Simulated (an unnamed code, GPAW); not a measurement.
**CdBrCl (model structure) sheet: optical absorption**

Wanted: the polarisability per area and the absorbance of a CdBrCl (model structure) sheet. The structure is a model built here, which may or may not match a known phase. The cell is first relaxed with the unnamed code.

Calculated with GPAW 26.7.0; DFT, revPBE, plane-wave PAW (GPAW data sets), scalar-relativistic, RPA, optical limit.

Report form: the programs' logs are mostly left out.

**1. The structure**

The cell holds 3 atoms: 1 Cd, 1 Br and 1 Cl. Cell: a = 3.783 Å, b = 3.783 Å, c = 29.761 Å, α = 90.0°, β = 90.0°, γ = 60.0°. The Br of the upper face replaced by Cl in a single layer of CdBr2. Vacuum lies along c. The height across the vacuum is the one that the program set for its solve, not the one typed.

**2. Relaxation**

The structure was built or cut out here, so it is relaxed before any spectrum is computed.

This step: DFT, revPBE, plane-wave PAW, default files, scalar-relativistic, relaxation (unnamed code).

input.yaml reads:

```yaml
crystal:
  lattice:
    - [3.7833593773, 0.0, 0.0]
    - [1.8916796886, 3.2764853324, 0.0]
    - [0.0, 0.0, 19.11166667]
  atoms:
    - { symbol: Cd, position: [0.6666666667, 0.6666666667, 0.5] }
    - { symbol: Br, position: [0.3333333333, 0.3333333333, 0.42202686] }
    - { symbol: Cl, position: [0.0, 0.0, 0.57797314] }
  periodic: [true, true, false]
kpoints:
  mp_grid: { grid: [7, 7, 1] }
scf:
  occupations: { method: fermi_dirac, width: 0.05 }
hamiltonian:
  xc: revpbe
output:
  forces: true
  stress: true
  write_density: true
  write_potential: true
  elf: true
  volumetric_format: npy
relax:
  f_tol: 0.02
  max_steps: 50
  cell: {}
```

Started as:

```console
dft run input.yaml --threads 1 --pin off --max-ram 4096MiB --backend cpu --events-out ev --progress --plain --runs-dir out
```

Elapsed: 42 s, on 1 thread of Arm Neoverse V1, shared host; peak memory 0.52 GiB.

With the open boundary the program solves in a cell lengthened to 29.8 Å along the normal; volumes below are of that cell.

Step by step:

| step | energy less that of the first step (eV) | largest force component (eV/Å) | volume (Å³) |
| --- | --- | --- | --- |
| 1 | 0.0000 | 1.4386 | 368.92 |
| 2 | -0.2233 | 0.3843 | 382.30 |
| 3 | -0.2983 | 0.1716 | 402.26 |
| 4 | -0.3179 | 0.0350 | 418.58 |
| 5 | -0.3187 | 0.0117 | 422.07 |
| 6* | -0.3201 | 0.0116 | 422.07 |

Relaxation steps marked * repeat the geometry before them on a plane-wave basis chosen anew for their cell, so energy and pressure can jump there.

The run keeps the 6 symmetry operations that it works with, so distortions that break them were not tested.

| cell as run | before | after | change |
| --- | --- | --- | --- |
| a (Å) | 3.783 | 4.047 | +7.0 % |
| b (Å) | 3.783 | 4.047 | +7.0 % |

The atoms that moved most (Å, along periodic axes as changes of fractional coordinates times the final cell, across vacuum about the mean position):

| atom | dx | dy | dz | length |
| --- | --- | --- | --- | --- |
| Cd1 | 0.000 | 0.000 | 0.064 | 0.064 |
| Br2 | 0.000 | 0.000 | -0.042 | 0.042 |
| Cl3 | 0.000 | 0.000 | -0.021 | 0.021 |

Final coordinates:

```xyz
3
Lattice="4.0467 0.0000 0.0000 2.0234 3.5046 0.0000 0.0000 0.0000 29.7608" Properties=species:S:1:pos:R:3
Cd    4.0467    2.3364    9.6196
Br    2.0234    1.1682    8.0233
Cl    0.0000    0.0000   11.0246
```

The relaxation ends with a largest force component of 0.012 eV/Å.

**3. Ground state**

First the ground state: is it a metal or has it a gap?

This step: DFT, revPBE, plane-wave PAW (GPAW data sets), scalar-relativistic, ground state (GPAW 26.7.0).

The cell differs from the one that the last finished run ended in (c 29.761 → 19.112 Å).

gs.py reads:

```python
from ase import Atoms
from ase.dft.bandgap import bandgap
from gpaw import GPAW, PW, FermiDirac

atoms = Atoms(['Cd', 'Br', 'Cl'],
              cell=[[4.046749296118, 0.000000000029, 0.000000000000],
                    [2.023374648034, 3.504587693199, 0.000000000000],
                    [0.000000000000, 0.000000000000, 19.111666670000]],
              scaled_positions=[[0.666666666667, 0.666666666667, 0.505003166900],
                                [0.333333333333, 0.333333333333, 0.421478671300],
                                [1.000000000000, 0.000000000000, 0.578521328700]],
              pbc=[True, True, False])
atoms.calc = GPAW(mode=PW(450), xc='revPBE', kpts={'size': (6, 6, 1), 'gamma': True},
                  occupations=FermiDirac(0.05), maxiter=150, txt='gs.txt')
print('energy (eV)', atoms.get_potential_energy())
print('Fermi level (eV)', atoms.calc.get_fermi_level())
print('valence electrons', atoms.calc.get_number_of_electrons())
print('gap (eV)', bandgap(atoms.calc, output=None)[0])
print('direct gap (eV)', bandgap(atoms.calc, direct=True, output=None)[0])
atoms.calc.write('gs.gpw')
```

Started as:

```console
OMP_NUM_THREADS=1 python gs.py
```

Numbers from this step:

- energy: -6.578 eV
- Fermi energy: -2.757 eV
- gap on the k-mesh: 3.317 eV
- direct gap on the mesh: 3.317 eV
- electrons: 26

There is a gap, 3.32 eV on this mesh (points off the mesh can give less), so no carriers' term is needed.

**4. Bands for the response**

At the fixed density, many empty bands are solved on the mesh of the response, since the spectrum sums over them.

This step: DFT, revPBE, plane-wave PAW (GPAW data sets), scalar-relativistic, bands at fixed density (GPAW 26.7.0).

nscf.py reads:

```python
from ase.dft.bandgap import bandgap
from gpaw import GPAW, FermiDirac

calc = GPAW('gs.gpw').fixed_density(kpts={'size': (18, 18, 1), 'gamma': True}, nbands=61, convergence={'bands': 55},
                                    occupations=FermiDirac(0.001), txt='nscf.txt')
print('gap (eV)', bandgap(calc, output=None)[0])
print('direct gap (eV)', bandgap(calc, direct=True, output=None)[0])
print('top band over the Fermi level (eV)', min(calc.get_eigenvalues(kpt=k)[54] for k in range(len(calc.get_ibz_k_points()))) - calc.get_fermi_level())
calc.write('full.gpw', mode='all')
```

Started as:

```console
OMP_NUM_THREADS=1 python nscf.py
```

**5. Dielectric function, RPA**

Local fields let the induced charge screen the field inside the cell, which as a rule lowers ε, most along directions where the density is uneven.

This step: DFT, revPBE, plane-wave PAW (GPAW data sets), scalar-relativistic, RPA, optical limit (GPAW 26.7.0).

df.py reads:

```python
from gpaw.response.df import DielectricFunction

df = DielectricFunction('full.gpw', frequencies={'type': 'nonlinear', 'domega0': 0.03, 'omega2': 8},
                        ecut=30,
                        eta=0.15,
                        nbands=55,
                        truncation='2D',
                        txt='df.txt')
for direction in ['x', 'z']:
    df.get_polarizability(xc='RPA', direction=direction, filename=f'df_{direction}.csv')
```

Started as:

```console
OMP_NUM_THREADS=1 python df.py
```

Read-outs, printed or worked out from the files:

```
static polarisability along x : 1.246 Å
strongest absorbance peak     : 6.726 eV
peak absorbance               : 11.52 %
```

Some rows of df_x.csv (energy; Re and Im without local fields; Re and Im with them):

```text
0.000000, 1.488712, -0.000000, 1.246181, 0.000000
0.460735, 1.496146, 0.004893, 1.252410, 0.004102
0.943989, 1.520696, 0.010538, 1.273005, 0.008850
1.451455, 1.567940, 0.017836, 1.312748, 0.015037
1.984998, 1.648969, 0.028799, 1.381282, 0.024457
2.546682, 1.789742, 0.049927, 1.501622, 0.043055
3.138794, 2.080863, 0.138393, 1.756628, 0.124864
3.763875, 2.312561, 0.471375, 1.927996, 0.436656
4.424758, 2.277137, 1.341192, 1.866469, 1.183080
5.124608, 2.528879, 1.426213, 1.918281, 1.148982
5.866977, 1.190279, 2.411853, 1.004411, 1.978102
6.655862, 0.798963, 3.211253, 0.879326, 2.949575
7.495775, 0.108366, 1.374498, -0.131208, 1.136084
8.391833, 0.553130, 1.749936, 0.274541, 1.154585
9.349861, -0.260809, 1.961882, -0.032535, 1.410349
10.376517, -0.339106, 1.583249, -0.080517, 1.040388
11.479449, -0.656811, 1.045342, -0.349937, 0.851010
12.667487, -0.634887, 0.793929, -0.362275, 0.731328
13.950874, -0.501493, 0.623604, -0.321184, 0.542154
```

The absorbance of the free sheet, E ∥ x has structure finer than the step of the table below, so its rows give means over 0.5 eV, whole bins alone (the curve runs from 0 to 15.0 eV). Peaks (eV: height): 6.71: 11.5, 9.35: 7.73.

Values under the direct gap are tails of Lorentzian lines. Absorbance of the free sheet, E ∥ x against photon energy; means over each step:

photon energy (eV), absorbance of the free sheet, E ∥ x (%) and a bar:
```
      0.5        0.0 
      1.0        0.0 
      1.5        0.0 
      2.0        0.0 
      2.5        0.1 
      3.0        0.2 #
      3.5        0.8 ###
      4.0        1.6 #####
      4.5        3.2 ###########
      5.0        3.4 ###########
      5.5        6.2 #####################
      6.0        6.6 ######################
      6.5        8.9 ##############################
      7.0        8.5 #############################
      7.5        5.3 ##################
      8.0        5.1 #################
      8.5        5.9 ####################
      9.0        6.7 #######################
      9.5        7.2 ########################
     10.0        6.4 ######################
     10.5        6.9 #######################
     11.0        6.7 #######################
     11.5        5.9 ####################
     12.0        5.3 ##################
     12.5        5.7 ###################
     13.0        5.1 #################
     13.5        4.8 ################
     14.0        4.6 ###############
     14.5        4.5 ###############
```

The Im polarisability per area has structure finer than the step of the table below, so its rows give means over 0.5 eV, whole bins alone (the curve runs from 0 to 15.0 eV). Peaks (eV: height): E ∥ x 5.61: 2.18, 6.71: 3.05, 9.35: 1.41; E ∥ z 12.92: 0.403, 13.77: 0.441.

Values under the direct gap are tails of Lorentzian lines. Im polarisability per area against photon energy; means over each step:

| photon energy (eV) | E ∥ x (Å) | E ∥ z (Å) |
| --- | --- | --- |
| 0.5 | 0.00448 | 2.5e-4 |
| 1.0 | 0.00951 | 5.1e-4 |
| 1.5 | 0.0158 | 7.9e-4 |
| 2.0 | 0.0251 | 0.00113 |
| 2.5 | 0.0418 | 0.00156 |
| 3.0 | 0.0975 | 0.00221 |
| 3.5 | 0.340 | 0.00368 |
| 4.0 | 0.637 | 0.0121 |
| 4.5 | 1.15 | 0.0296 |
| 5.0 | 1.10 | 0.0299 |
| 5.5 | 1.87 | 0.0309 |
| 6.0 | 1.84 | 0.0340 |
| 6.5 | 2.36 | 0.0242 |
| 7.0 | 2.09 | 0.0523 |
| 7.5 | 1.19 | 0.0996 |
| 8.0 | 1.05 | 0.117 |
| 8.5 | 1.17 | 0.119 |
| 9.0 | 1.26 | 0.125 |
| 9.5 | 1.28 | 0.121 |
| 10.0 | 1.08 | 0.140 |
| 10.5 | 1.11 | 0.158 |
| 11.0 | 1.03 | 0.177 |
| 11.5 | 0.851 | 0.181 |
| 12.0 | 0.730 | 0.165 |
| 12.5 | 0.761 | 0.234 |
| 13.0 | 0.651 | 0.369 |
| 13.5 | 0.590 | 0.391 |
| 14.0 | 0.539 | 0.394 |
| 14.5 | 0.514 | 0.353 |

Re polarisability per area against photon energy:

| photon energy (eV) | E ∥ x (Å) | E ∥ z (Å) |
| --- | --- | --- |
| 0.0 | 1.25 | 0.316 |
| 0.5 | 1.25 | 0.317 |
| 1.0 | 1.28 | 0.318 |
| 1.5 | 1.32 | 0.320 |
| 2.0 | 1.38 | 0.323 |
| 2.5 | 1.49 | 0.328 |
| 3.0 | 1.68 | 0.334 |
| 3.5 | 1.86 | 0.343 |
| 4.0 | 2.07 | 0.358 |
| 4.5 | 1.77 | 0.362 |
| 5.0 | 1.78 | 0.344 |
| 5.5 | 1.92 | 0.367 |
| 6.0 | 1.03 | 0.363 |
| 6.5 | 1.33 | 0.387 |
| 7.0 | -0.407 | 0.429 |
| 7.5 | -0.127 | 0.432 |
| 8.0 | 0.134 | 0.388 |
| 8.5 | 0.229 | 0.399 |
| 9.0 | 0.210 | 0.385 |
| 9.5 | -0.196 | 0.399 |
| 10.0 | -0.131 | 0.420 |
| 10.5 | -0.0737 | 0.413 |
| 11.0 | -0.402 | 0.412 |
| 11.5 | -0.350 | 0.430 |
| 12.0 | -0.308 | 0.441 |
| 12.5 | -0.328 | 0.550 |
| 13.0 | -0.358 | 0.425 |
| 13.5 | -0.333 | 0.440 |
| 14.0 | -0.315 | 0.301 |
| 14.5 | -0.288 | 0.309 |

**6. Outcome**

| Property | Result |
| --- | --- |
| static polarisability along x | 1.25 Å |
| strongest absorbance peak | 6.73 eV |
| peak absorbance | 11.5 % |

At this level (revPBE, RPA) the CdBrCl sheet has a static in-plane polarisability of 1.25 Å and absorbs 0.0 % of green light at normal incidence. In the base run the highest peak of the absorbance is 11.5 % of normally incident light, at 6.73 eV (E ∥ x, up to 15 eV). On the mesh the gap is 3.32 eV and the least direct gap 3.32 eV. Excitons and phonon-assisted transitions are missing; revPBE gaps are as a rule too small, which pulls the onset down and the polarisability up. The sum runs over mesh points, so small or evenly spaced maxima can still be ripples of the mesh. GPAW gives the polarisability directly, with the Coulomb interaction cut off across the sheet. In this version of GPAW the matrix elements of the optical limit are incomplete, which can lower ε − 1 by up to a tenth where first-row anions or d states rule, and shift it by more in d metals.

[Machine, clock and banner lines and Python warnings are left out of the logs.]

[Logs are printed without paths, hosts, clocks, repeated set-up lines and the standing remarks that a program may print on its own settings, such as how far it seeks lower states.]

[Hosts, paths, dates, database ids (printed as entryN), source tags and the programs' standing remarks are cut or masked in the printed files.]
